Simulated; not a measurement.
# Mg_i (void) in BP (F-43m): charge-transition levels and formation energies

Charge states of Mg_i (void) in BP (F-43m), set against the band edges. Model: a cell of 54 host atoms with 1 Mg put in.

Method: place-levels on r2SCAN runs: charge-transition levels and formation energies with image-charge correction and potential alignment at the atomic sites; PAW set soft_1.

**1. The starting structure**

The cell holds 55 atoms: 27 B, 27 P and 1 Mg. Its edges and angles: a = 9.623 Å, b = 9.623 Å, c = 9.623 Å, α = 60.0°, β = 60.0°, γ = 60.0°. It derives from BP (space group F-43m). Nearest the centre at fractional (0.750, 0.083, 0.750): Mg55 at 0.00 Å, B41 at 1.96 Å, B5 at 1.96 Å, B37 at 1.96 Å, B47 at 1.96 Å, P52 at 2.27 Å, P36 at 2.27 Å, P54 at 2.27 Å.

Coordinates:

```xyz
55
Lattice="0.0000 6.8046 6.8046 6.8046 0.0000 6.8046 6.8046 6.8046 0.0000" Properties=species:S:1:pos:R:3 pbc="T T T"
B     0.0000    0.0000    0.0000
P     3.4023    3.4023    3.4023
B     2.2682    2.2682    0.0000
P     5.6705    5.6705    3.4023
B     4.5364    4.5364    0.0000
P     7.9386    7.9386    3.4023
B     2.2682    0.0000    2.2682
P     5.6705    3.4023    5.6705
B     4.5364    2.2682    2.2682
P     7.9386    5.6705    5.6705
B     6.8046    4.5364    2.2682
P    10.2068    7.9386    5.6705
B     4.5364    0.0000    4.5364
P     7.9386    3.4023    7.9386
B     6.8046    2.2682    4.5364
P    10.2068    5.6705    7.9386
B     9.0727    4.5364    4.5364
P    12.4750    7.9386    7.9386
B     0.0000    2.2682    2.2682
P     3.4023    5.6705    5.6705
B     2.2682    4.5364    2.2682
P     5.6705    7.9386    5.6705
B     4.5364    6.8046    2.2682
P     7.9386   10.2068    5.6705
B     2.2682    2.2682    4.5364
P     5.6705    5.6705    7.9386
B     4.5364    4.5364    4.5364
P     7.9386    7.9386    7.9386
B     6.8046    6.8046    4.5364
P    10.2068   10.2068    7.9386
B     4.5364    2.2682    6.8046
P     7.9386    5.6705   10.2068
B     6.8046    4.5364    6.8046
P    10.2068    7.9386   10.2068
B     9.0727    6.8046    6.8046
P    12.4750   10.2068   10.2068
B     0.0000    4.5364    4.5364
P     3.4023    7.9386    7.9386
B     2.2682    6.8046    4.5364
P     5.6705   10.2068    7.9386
B     4.5364    9.0727    4.5364
P     7.9386   12.4750    7.9386
B     2.2682    4.5364    6.8046
P     5.6705    7.9386   10.2068
B     4.5364    6.8046    6.8046
P     7.9386   10.2068   10.2068
B     6.8046    9.0727    6.8046
P    10.2068   12.4750   10.2068
B     4.5364    4.5364    9.0727
P     7.9386    7.9386   12.4750
B     6.8046    6.8046    9.0727
P    10.2068   10.2068   12.4750
B     9.0727    9.0727    9.0727
P    12.4750   12.4750   12.4750
Mg    5.6705   10.2068    5.6705
```

Known beforehand: the electronic dielectric constant, 9.31, and the static one, 9.42, computed on the host (DFPT, PBEsol, on the r2SCAN cell), and a cell off the functional's own equilibrium shifts the ionic part.

The cell's shortest repeat is 9.6 Å.

**2. What was run first**

Levels follow from differences of total energies between charge states, each relaxed by itself.

Each atom starts 0.05 Å or so off its site in a random direction: a symmetric start keeps its symmetry, and would miss off-centre moves and Jahn–Teller distortions. Forces are taken on a 2×2×2 shifted mesh. The cell holds 1 electron fewer than the neutral one, with a uniform background that keeps it neutral on the whole. The electron count is odd, so at least one spin is unpaired; this run locks the moment at 1 μB.

The sampling was tested on the host first: at the k-points planned (1x1x1 shifted 0.25 0.25 0.25) its energy lies 0.152 eV an atom from the dense-mesh value, so the final energies take a denser sampling.

One state's input; the others differ in charge, spin, start and seed, and in occupations where the table says so.

qp1_M1.relax/input.yaml reads:

```yaml
crystal:
  lattice:
    - [0.0, 2.26818541, 2.26818541]
    - [2.26818541, 0.0, 2.26818541]
    - [2.26818541, 2.26818541, 0.0]
  atoms:
    - { symbol: B, position: [0.0, 0.0, 0.0] }
    - { symbol: P, position: [0.75, 0.75, 0.75] }
  supercell: [3, 3, 3]
  defects: [{ interstitial: { symbol: Mg, position: [0.75, 0.083333, 0.75] } }]
total_charge: 1
basis:
  ecutwfc: 500
  xc_grid: 2
hamiltonian:
  xc: r2scan
  pseudopotentials: { kind: paw, paw: { folder: soft_1 } }
kpoints:
  mp_grid: { grid: [2, 2, 2], shift: [0.5, 0.5, 0.5] }
magnetization:
  spin_polarized: true
  initial_magnetization: 1
  spin_locking: { lock_magnetization: hard }
scf:
  occupations: { method: fixed }
  max_iter: 100
output:
  forces: true
  charged_corrections: { epsilon: 9.31, static_epsilon: 9.42 }
relax:
  f_tol: 0.02
  max_steps: 80
  random_displacement: { amplitude: 0.05, seed: 6783 }
checkpoint:
  write: "../qp1_M1.relax.run"
  compress: false
  write_wavefunctions: true
  write_every: 100000
```

Run with:

```
dft run input.yaml --threads 4 --pin off --max-ram 7536MiB --backend cpu --events-out ev --progress --plain --runs-dir out
```

The run of this state that the levels use, under r2SCAN:

qp1_M1.point/input.yaml reads:

```yaml
crystal:
  checkpoint: "../qp1_M1.relax.run"
  host: checkpoint
total_charge: 1
basis:
  ecutwfc: 500
  xc_grid: 2
hamiltonian:
  xc: r2scan
  pseudopotentials: { kind: paw, paw: { folder: soft_1 } }
kpoints:
  mp_grid: { grid: [2, 2, 2], shift: [0.5, 0.5, 0.5] }
magnetization:
  spin_polarized: true
  initial_magnetization: 1
  spin_locking: { lock_magnetization: hard }
scf:
  occupations: { method: fixed }
  max_iter: 100
output:
  forces: true
  eigenvalues: true
  charged_corrections:
    epsilon: 9.31
    static_epsilon: 9.42
    defect_position: [0.75, 0.083333, 0.75]
  eigenstates: { localisation: true }
  populations: true
  efg: {}
checkpoint:
  read: "../qp1_M1.relax.run"
  write: "../qp1_M1.point.run"
  compress: false
  write_wavefunctions: false
  write_every: 100000
```

Run with:

```
dft run input.yaml --threads 4 --pin off --max-ram 7536MiB --backend cpu --events-out ev --progress --plain --runs-dir out
```

Relaxations under r2SCAN at a 2×2×2 shifted mesh; times on 4 threads of Arm Neoverse V1, shared host:

```
charge  moment (μB)  occupations    outcome  steps  largest displacement against the far atoms (Å)     time
     0            0        fixed  converged      8                                            0.12  3.3 min
    +1            1        fixed  converged      7                                            0.11  7.5 min
    +2            0        fixed  converged      5                                            0.11  2.2 min
     0            2        fixed  converged     11                                            0.13   11 min
```

Single points under r2SCAN at a 2×2×2 shifted mesh; times on 4 threads of Arm Neoverse V1, shared host:

```
charge  moment (μB)  occupations    outcome  time
     0            0        fixed  converged  26 s
    +1            1        fixed  converged  55 s
    +2            0        fixed  converged  27 s
     0            2        fixed  converged  61 s
```

Distances (Å) from Mg55 to the nearest atoms after relaxation with r2SCAN:

```
charge  moment (μB)      1.      2.      3.      4.      5.      6.
     0            0  B 2.07  B 2.08  B 2.08  B 2.08  P 2.38  P 2.38
     0            2  B 2.08  B 2.08  B 2.08  B 2.08  P 2.37  P 2.38
    +1            1  B 2.08  B 2.08  B 2.08  B 2.08  P 2.38  P 2.38
    +2            0  B 2.08  B 2.08  B 2.08  B 2.08  P 2.38  P 2.38
```

**3. Placing the levels, r2SCAN**

A charged cell interacts with its images and the background, and its potential has another zero than the host's. place-levels removes the first by a point-charge model, screened by the static dielectric constant since the ions have relaxed around the charge, and the second by comparing potentials at atoms far from the defect.

The host is a run of the defect-free crystal in the same cutoffs, grids and k-points, so that basis and sampling errors cancel in part in the differences. The host is run in a cell of 2 atoms on a matching mesh. Its band edges are searched through the zone by a band path, so the gap is smaller than, or equal to, that on the mesh. Chemical potentials are energies per atom of Mg (hcp), run with the same functional and cutoff.

levels.point.yaml reads:

```yaml
host:
  run: host.point.run
states: [q0.point.run, qp1_M1.point.run, qp2.point.run, q0_M2.point.run]
geometry_from:
  q0.point.run: q0.relax.run
  qp1_M1.point.run: qp1_M1.relax.run
  qp2.point.run: qp2.relax.run
  q0_M2.point.run: q0_M2.relax.run
  host.point.run: host.relax.run
chemical_potentials:
  Mg:
    energy: -1926.407918
    dataset: "<sha256 of the dataset>"
epsilon: 9.31
static_epsilon: 9.42
vertical:
  - { from: qp1_M1.point.run, to: qp1_M1.point_neutral.run }
```

Run with:

```
dft place-levels levels.point.yaml -- --threads 4 --pin off --max-ram 7536MiB
```

Wall time 0.32 s (4 threads of Arm Neoverse V1, shared host).

**Question.** What will these runs give for the gap of the host, level (plus 2/plus 1) and level (plus 1/0)?

Of the charges placed (0, +1 and +2), the lowest changes at 0.87 eV (+2/+1) and 1.27 eV (+1/0) above the valence top, in a gap of 1.41 eV. (+2/+1) and (+1/0) lie nearer to a band edge than the share of the finite-size correction in them (0.95 and 0.57 eV), and that correction holds for a localised charge alone. (+1/0) lies 0.14 eV from a band edge, less than the doubt on such levels.

| Quantity | Value |
| --- | --- |
| gap of the host | 1.41 eV (r2SCAN) |
| level (plus 2/plus 1) | 0.87 eV above the valence top |
| level (plus 1/0) | 1.27 eV above the valence top |
| lowest of the charges placed, just above the valence top (0.02 eV) | +2 |
| lowest of the charges placed, just below the conduction bottom (0.02 eV) | 0 |
| lowest formation energy at mid-gap of the charges run, elemental references | 5.48 eV |

Charges above +2 and below 0 were not placed, so these runs say nothing of levels that involve them. States placed: +2 at 0 μB; +1 at 1 μB; 0 at 0 μB and 2 μB. Other spin states or structures, where not listed, weren't placed. Corrections reach 1.5 eV, so the cell is small for these charges and their levels are rough. Mg is taken at its element; compounds, which aren't counted here, bound the chemical potentials and would shift these formation energies. What this leaves open: r2SCAN makes the gap too small and tends to spread out bound carriers.

[Logs are printed without paths, hosts, clocks, repeated set-up lines and the standing remarks that a program may print on its own settings, such as how far it seeks lower states.]

[Hosts, paths, dates, database ids (printed as entryN), source tags and the programs' standing remarks are cut or masked in the printed files.]

[Where a table of states has a column of steps, it counts the stored structures, which are thinned; the runs took as many ionic steps or more.]

[A defect's name tells the site on which it was built; relaxed atoms can leave that site.]

[For some hosts the program warned that the k-mesh of the response run may be too coarse for force constants and the static dielectric constant; such warnings are not shown here.]
